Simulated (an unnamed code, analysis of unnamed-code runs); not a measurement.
# Si (Fd-3m): S_Si, q = +1, part 2 of 2

One charge state (+1) of a substitutional impurity in Si (Fd-3m), run in a cell of 64 host atoms with 1 Si taken out and 1 S put in.

unnamed code; plane-wave PAW DFT, r2SCAN; relaxation and single points of a defect supercell at fixed charge in a uniform background.

So far: The starting structure; Geometry, r2SCAN.

**3. Single point**

Level of this step: plane-wave PAW DFT, r2SCAN; single point of a charged defect supercell on the structure relaxed with r2SCAN (unnamed code).

The relaxed structure is kept and the sampling changed to a 2×2×2 shifted mesh. This run also reports how far each state near the gap is spread, and the spin density at the nuclei.

The sampling is now a 2×2×2 shifted mesh.

The input, qp1_M1.point/input.yaml:

```yaml
crystal:
  checkpoint: "../qp1_M1.relax_smeared.run"
  host: checkpoint
total_charge: 1
basis:
  ecutwfc: 500
  xc_grid: 2
hamiltonian:
  xc: r2scan
kpoints:
  mp_grid: { grid: [2, 2, 2], shift: [0.5, 0.5, 0.5] }
magnetization:
  spin_polarized: true
  initial_magnetization: 1
  spin_locking: { lock_magnetization: hard }
scf:
  occupations: { method: fermi_dirac, width: 0.01 }
  max_iter: 100
output:
  forces: true
  eigenvalues: true
  charged_corrections:
    epsilon: 13.23
    static_epsilon: 13.23
    defect_position: [0.5, 0.5, 0.5]
  eigenstates: { localisation: true }
  populations: true
  efg: {}
  band_densities: [{ bands: [v1, v1] }, { bands: [c1, c1] }]
  write_density: true
  write_potential: true
  volumetric_format: npy
  elf: true
checkpoint:
  read: "../qp1_M1.relax_smeared.run"
  write: "../qp1_M1.point.run"
  compress: false
  write_wavefunctions: false
  write_every: 100000
```

Started as:

```bash
$ dft run input.yaml --threads 4 --pin off --max-ram 8478MiB --backend cpu --events-out ev --progress --plain --runs-dir out
```

Numbers of over 12 decimals in the logs are rounded to 6 here.

The program printed:

```text
[...]
crystal.checkpoint: the structure is that of <dir>, a `relax` run, at its step 4: its result, under r2scan at a charge of 1 e; 64 atoms read, 0 with a starting moment; crystal.structure_sha256 for this input is
[...]
Crystal: 64 atoms, lattice volume = 1290.932 Å³
Basis set: ecut = 500 eV, 32795 PW (Γ), exchange–correlation on 160×160×160 points (8 copies of the dense FFT grid, shifted against one another)
Bands: 193, of which v1, the nominal top of the filled ones, is band 129 counted from 1 (128 counted from 0)
Symmetry: 1 space group operations
[...]
k-points: 4 of 8 (time reversal used)
[...]
Stability of the state it starts from, as read at its close in the collinear treatment: not read, because the mixer in use, unlike msr1, does not test its closes by its own steps (another_mixer); its run was given moments
Starting moments: Σ|m| = 1 μB on 64 of 64 sites; this step starts from the density that it was given
[...]
SCF iter  12: F=-41172.331387 eV  HF=-41172.331387 eV  |F-HF|=4.07e-10  |Δ(HF+E_count)|=   8.56e-9  Δρ=1.73e-7 (↑1.73e-7 ↓1.71e-7)  dr2=1.46e-9  dr2_τ=3.90e-12  dr2_m=7.64e-11  M=1.000 μB ∫|m|=1.153 μB  ethr=3.43e-12  ⟨swp⟩=7.0  Hψ=7024  notcnv=0
SCF 1 converged in 12 iterations: F = -41172.331387 eV  dr2 = 1.46e-9
[...]
this state was not tested for a lower state beside it, because the mixer in use, unlike msr1, does not test its closes by its own steps (another_mixer; see scf.mixing.algorithm and scf.lower_state_search)
SCF converged after 12 iterations
Magnetization: 1.0000 μB (129.0000 up, 128.0000 down)
Absolute magnetization: 1.1560 μB (∫|ρ↑−ρ↓|, with the PAW one-centre terms)
[...]
Per-site moments (μB) at R_I (Å): [(0.00116637, 0.972242), (-3.66251954618188e-5, 0.969819), (-3.6032534709846275e-5, 0.969818), [... 61 left out ...]
Free energy (F): -41172.331387 eV
[...]
Internal energy: -41172.331387 eV  (E = F + TS)
E sigma→0 (E₀):  -41172.331387 eV
Fermi energy:    6.700820 (↑ 6.885392, ↓ 6.272128) eV
[...]
--- Forces (eV/Å), atoms counted from 1 ---
  atom   1  Si    -0.00014828    -0.00009210     0.00018763
  atom   2  Si     0.02756600    -0.00946380    -0.00913032
  [... 13 atoms left out ...]
  atom  16  Si     0.11055947     0.11041177    -0.11111048
  [... 2 atoms left out ...]
  atom  19  Si    -0.02665159    -0.01927923    -0.02683114
  [... 3 atoms left out ...]
  atom  23  Si     0.10875619    -0.10908097     0.10872846
  [... 10 atoms left out ...]
  atom  34  Si    -0.02085643    -0.02666253    -0.02614806
  [... 3 atoms left out ...]
  atom  38  Si    -0.10949162     0.11006029     0.10964068
  [... 5 atoms left out ...]
  atom  44  Si     0.02693063    -0.02650292     0.01974125
  [... 5 atoms left out ...]
  atom  50  Si     0.02021336     0.02600111    -0.02651134
  atom  51  Si     0.02672130     0.02104061    -0.02594559
  [... 5 atoms left out ...]
  atom  57  S     -0.00102211    -0.00033733     0.00169022
  [... 3 atoms left out ...]
  atom  61  Si    -0.10991765    -0.11050796    -0.10955892
  [... 3 atoms left out ...]
  max |Σ_I F_I| component: 2.71e-3 eV/Å
--- PAW observables at the nuclei: V_zz in 10²¹ V/m², potentials from the cell's mean, atoms counted from 1 ---
  [... 30 lines on atoms farther from the defect left out ...]
  atom  16  Si V_zz =    +8.676389   η = 0.0001   by run symmetry: allowed
            electrostatic potential = -1357.037613 V   contact ρ = 12791.062541 e/Å³   contact ρ_s (e/Å³): all electrons +0.517851, valence +0.476417
  [... 4 lines on atoms farther from the defect left out ...]
  atom  19  Si V_zz =    +0.892651   η = 0.1463   by run symmetry: allowed
[...]
atom  23  Si V_zz =    +8.666698   η = 0.0002   by run symmetry: allowed
[...]
atom  34  Si V_zz =    +0.891599   η = 0.1430   by run symmetry: allowed
[...]
atom  38  Si V_zz =    +8.671271   η = 0.0001   by run symmetry: allowed
[...]
atom  44  Si V_zz =    +0.892388   η = 0.1456   by run symmetry: allowed
[...]
atom  50  Si V_zz =    +0.891664   η = 0.1443   by run symmetry: allowed
[...]
atom  51  Si V_zz =    +0.890517   η = 0.1414   by run symmetry: allowed
[...]
atom  57  S  V_zz =    -0.014318   η = 0.8023   by run symmetry: allowed
[...]
atom  61  Si V_zz =    +8.673000   η = 0.0003   by run symmetry: allowed
[...]
--- Charged-cell corrections in eV (Makov–Payne, q = +1.000 e, ε = 13.230) ---
[...]
E_corr1          = +0.141807  (monopole, q²α_M/2εL)
[...]
--- Band table (eV; the first three rows and the last of 8) ---
[...]
[... further k-points left out ...]
--- Löwdin populations: 64 sites ---
  site symbol       q [e]    m [muB]
     0     Si      3.9519     0.0037
     1     Si      3.9482     0.0008
  [... 13 atoms left out ...]
    15     Si      3.8289     0.1460
  [... 2 atoms left out ...]
    18     Si      3.9509    -0.0029
  [... 3 atoms left out ...]
    22     Si      3.8286     0.1451
  [... 10 atoms left out ...]
    33     Si      3.9509    -0.0029
  [... 3 atoms left out ...]
    37     Si      3.8288     0.1456
  [... 5 atoms left out ...]
    43     Si      3.9509    -0.0029
  [... 5 atoms left out ...]
    49     Si      3.9509    -0.0029
    50     Si      3.9509    -0.0029
  [... 5 atoms left out ...]
    56      S      6.0746     0.0571
  [... 3 atoms left out ...]
    60     Si      3.8288     0.1456
  [... 3 atoms left out ...]
  spilling = 0.010150 (of n_electrons = 257.000000)
--- Band densities, each state counted as filled ---
  window                                       electrons  max residual (eV)  cut levels
  bands: [v1, v1]                    1.000000 + 1.000000             4.1e-4           0
  bands: [c1, c1]                    1.000000 + 1.000000             3.6e-4           8
```

Wall time 5.8 min (4 threads of Arm Neoverse V1, shared host); peak memory 6.6 GiB; 21 min of CPU time.

Under r2SCAN at a 2×2×2 shifted mesh the largest force component on this structure is 0.11 eV/Å, so it isn't at rest in these settings.

States next to the filling edge at the first k-point, on the run's own zero (eigenstates.tsv). The participation number counts the atoms that a state is spread over, of 64; bands count from 0.

```
spin  band  energy (eV)  occupation  participation  largest share on  share
down   122        4.893        1.00           54.9               Si8   0.03
down   123        5.208        1.00           49.0               Si1   0.05
down   124        5.208        1.00           49.0               Si1   0.05
down   125        5.277        1.00           54.5               Si9   0.02
down   126        5.728        1.00           61.2              Si17   0.02
down   127        5.728        1.00           61.2               Si9   0.02
down   128        6.809        0.00           24.9              Si16   0.09
down   129        7.215        0.00           62.3              Si16   0.03
down   130        7.215        0.00           62.3              Si23   0.02
down   131        7.406        0.00           50.1              Si61   0.07
down   132        7.585        0.00           54.3              Si16   0.05
  up   123        5.197        1.00           48.8               Si1   0.05
  up   124        5.197        1.00           48.8               Si1   0.05
  up   125        5.271        1.00           54.5               Si9   0.02
  up   126        5.717        1.00           61.3              Si17   0.02
  up   127        5.717        1.00           61.3               Si9   0.02
  up   128        6.593        1.00           20.4              Si16   0.11
  up   129        7.185        0.00           59.0               S57   0.04
  up   130        7.185        0.00           59.1               S57   0.04
  up   131        7.319        0.00           38.1              Si61   0.10
  up   132        7.518        0.00           46.4              Si16   0.07
  up   133        7.519        0.00           46.5              Si23   0.06
```

Under r2SCAN at the first k-point of a 2×2×2 shifted mesh, the highest filled state is spin up, spread over 20 of 64 atoms, and the lowest empty one, 0.22 eV above it, is spin down, spread over 25 of 64 atoms.

Valence electrons by atom (Löwdin), nearest atoms first, with the excess over far atoms of the same element, which can also hold differences between inequivalent host sites (the log counts sites from 0):

```csv
atom,distance from the centre (Å),electrons,excess
S57,0.00,6.075,-
Si38,2.47,3.829,-0.119
Si23,2.47,3.829,-0.119
Si61,2.47,3.829,-0.119
Si16,2.47,3.829,-0.119
Si51,3.85,3.951,0.003
Si44,3.85,3.951,0.003
Si34,3.85,3.951,0.003
```

The largest moments in the atoms' spheres: Si16 0.05, Si61 0.05, Si38 0.05, Si23 0.05, S57 0.03, Si9 0.01 μB.

Isotropic hyperfine couplings from the contact spin densities (Fermi contact term with core polarisation, no dipolar part), the largest:

```csv
atom,isotope,distance from the centre (Å),contact spin density (e/Å³),A (MHz)
S57,33S,0.00,5.82,296.4
Si16,29Si,2.47,0.518,-68.2
Si61,29Si,2.47,0.517,-68.0
Si38,29Si,2.47,0.516,-68.0
Si23,29Si,2.47,0.515,-67.8
Si9,29Si,7.70,0.397,-52.3
Si33,29Si,7.70,0.397,-52.3
Si17,29Si,7.70,0.397,-52.3
Si13,29Si,5.93,0.112,-14.8
Si14,29Si,5.93,0.112,-14.8
```

Spin density in the ac plane at fractional y = 0.500, through the centre, with atoms of Si and S within 0.45 Å of it.

Ten even steps from '0' (-0.16 × 1e-2 e/Å³) to '9' (1.82 × 1e-2 e/Å³), each cell a mean:
```
1111000000000000000000000000111
1111111100000000000000011111111
0111111100000000000000011111110
0011222110000000000000011222110
0111222100000000000000011221110
0011111000000111110000001111110
0000000000011111111100000000000
0000000000123221223321000000000
0000000001344210123432100000000
0000000012332100001332110000000
0000000112220158730122110000000
0000000111110399981011110000000
0000000111210289960012110000000
0000000112321024310232110000000
0000000012343100012442100000000
0000000001234321123432000000000
0000000000112221122210000000000
0001110000001111111100000111000
0111111100000000000000001111110
0111222100000000000000011222110
0011221110000000000000011222110
1111111100000000000000011111111
1111111100000000000000001111111
1111000000000000000000000000111
```
Columns run along a (10.9 Å), rows up along c (10.9 Å). Atoms in or near the plane, at fractional coordinates: Si at (0.00, 0.00), Si at (0.25, 0.25), Si at (0.00, 0.50), Si at (0.25, 0.75), Si at (0.50, 0.00), Si at (0.75, 0.25), S at (0.50, 0.50), Si at (0.75, 0.75).

ELF in the ac plane at fractional y = 0.500, through the centre, with atoms of Si and S within 0.45 Å of it. It is the smooth field of the valence electrons, not physical close to the nuclei.

Values, 13 rows by 16 columns, each cell a mean:
```
0.49 0.71 0.35 0.08 0.06 0.24 0.66 0.57 0.48 0.71 0.36 0.08 0.06 0.23 0.66 0.57
0.49 0.53 0.52 0.51 0.49 0.53 0.52 0.51 0.49 0.53 0.51 0.51 0.48 0.53 0.52 0.51
0.06 0.23 0.66 0.58 0.49 0.70 0.35 0.08 0.06 0.24 0.65 0.57 0.50 0.71 0.35 0.09
0.03 0.20 0.64 0.48 0.40 0.67 0.35 0.05 0.03 0.22 0.64 0.47 0.40 0.67 0.33 0.05
0.35 0.43 0.58 0.62 0.60 0.65 0.34 0.23 0.24 0.27 0.58 0.64 0.59 0.62 0.46 0.37
0.58 0.72 0.38 0.14 0.13 0.19 0.48 0.76 0.74 0.61 0.22 0.15 0.12 0.28 0.66 0.65
0.35 0.64 0.32 0.04 0.02 0.10 0.62 0.59 0.40 0.75 0.21 0.03 0.03 0.19 0.62 0.42
0.63 0.70 0.41 0.24 0.23 0.27 0.41 0.69 0.71 0.51 0.28 0.25 0.22 0.34 0.64 0.68
0.22 0.34 0.63 0.67 0.63 0.72 0.37 0.13 0.12 0.26 0.66 0.68 0.62 0.69 0.41 0.24
0.02 0.19 0.62 0.42 0.34 0.63 0.33 0.04 0.02 0.20 0.61 0.41 0.35 0.64 0.32 0.04
0.12 0.28 0.66 0.65 0.58 0.72 0.38 0.14 0.12 0.28 0.65 0.65 0.58 0.72 0.38 0.14
0.59 0.62 0.46 0.37 0.35 0.43 0.58 0.62 0.59 0.62 0.46 0.38 0.35 0.43 0.58 0.62
0.42 0.67 0.33 0.05 0.04 0.21 0.64 0.48 0.41 0.67 0.33 0.05 0.04 0.21 0.63 0.48
```
Columns run along a (10.9 Å), rows up along c (10.9 Å). Atoms in or near the plane, at fractional coordinates: Si at (0.00, 0.00), Si at (0.25, 0.25), Si at (0.00, 0.50), Si at (0.25, 0.75), Si at (0.50, 0.00), Si at (0.75, 0.25), S at (0.50, 0.50), Si at (0.75, 0.75).

Valence density in the ac plane at fractional y = 0.500, through the centre, with atoms of Si and S within 0.45 Å of it. It is the smooth field of the valence electrons, not physical close to the nuclei.

Ten even steps from '_' (0.0 e/Å³) to '@' (1.0 e/Å³), each cell a mean:
```
..::--::..____________..::--::..::--::..______________..::--::
----::::..____________....::--------::..______________..::----
..............................................................
______....::::::::::::....__________......::::::::::......____
________..------::----....____________..::----::----::..______
________..--::..__::--..______________..::--..__..--::..______
________..----....----..______________..::--::..::--::..______
______....::--------::..______________..::----------::..______
..........................____________........................
::::::....______________..::--==--::....____________....::::::
::----::..______________::++%%@@@@##--..______________..::----
__::--::..______________::##@@==**@@++..______________..::--..
..::--::..______________::**@@##%%@@==..______________..::--::
------::..______________..--**####++::..______________..::----
..............................::::............................
______....::::::::::::....____________....::::::::::......____
________..------::----..______________..::----::----::..______
________..--::..__::--..______________..::--..__..--::..______
________..----....----..______________..::--::..::--::..______
______....::--------::....____________..::----------::..______
..............................................................
::::::....____________....::::::::::::....__________....::::::
::----::..____________..::----::----::..______________..::----
__::--::..____________..::--::__..--::..______________..::--..
```
Columns run along a (10.9 Å), rows up along c (10.9 Å). Atoms in or near the plane, at fractional coordinates: Si at (0.00, 0.00), Si at (0.25, 0.25), Si at (0.00, 0.50), Si at (0.25, 0.75), Si at (0.50, 0.00), Si at (0.75, 0.25), S at (0.50, 0.50), Si at (0.75, 0.75).

From the caveats of place-levels on the r2SCAN run of this state at a 2×2×2 shifted mesh, each cut to its opening words:

- charge +1 (1 μB): how wide its charge is, is not read beside other atoms or cores, and a band state would take no correction
- charge +1 (1 μB): flagged: stability check not made

**4. What came out**

- charge: +1
- total moment: 1.00 μB, locked in the input
- energy gained in the first finished relaxation of this state as set up: 1.35 eV, from the randomly displaced start
- largest displacement from the ideal sites: 0.11 Å
- neighbours of S57: Si 2.47, Si 2.47, Si 2.47, Si 2.47, Si 3.85, Si 3.85, Si 3.85, Si 3.85, Si 3.85, Si 3.85, Si 3.86, Si 3.86, Si 3.86, Si 3.86 Å
- move of S57 off its site: 0.00 Å
- highest filled state at the first k-point: spin up, spread over 20 of 64 atoms
- lowest empty state at the first k-point: 0.22 eV above it, spin down, spread over 25 of 64 atoms

What this shows: At charge +1 the cell relaxes by 1.35 eV from its start (a figure that depends in part on that start) in its first finished relaxation; after the last one (r2SCAN) atoms stand up to 0.11 Å from the ideal sites; at the first k-point the highest filled state is spread over 20 of 64 atoms and the lowest empty one lies 0.22 eV above it. place-levels (r2SCAN) holds charge +1 at 1 μB, and puts (+1/0) at 0.57 eV above the valence top, with a gap of 0.77 eV. The energy fell by 1.353 eV from the randomly displaced start; against the sites as typed, Si16 ends farthest off, by 0.11 Å. Against a neutral run at the same places, place-levels reads the difference in charge as wide (2.42 Å where it is widest against the cell, wide from 1.89 Å); the carrier so read can be that of either run. Under r2SCAN the spin or a carrier reads as spread out; as far as it is, those hyperfine couplings shrink as the cell grows and aren't those of a centre alone. What this leaves open: r2SCAN makes the gap too small and tends to spread out bound carriers; force components of up to 0.11 eV/Å remain in a run at the final settings.

[Logs are printed without paths, hosts, clocks, repeated set-up lines and the standing remarks that a program may print on its own settings, such as how far it seeks lower states.]

[Hosts, paths, dates, database ids (printed as entryN), source tags and the programs' standing remarks are cut or masked in the printed files.]

[A defect's name tells the site on which it was built; relaxed atoms can leave that site.]

[For some hosts the program warned that the k-mesh of the response run may be too coarse for force constants and the static dielectric constant; such warnings are not shown here.]
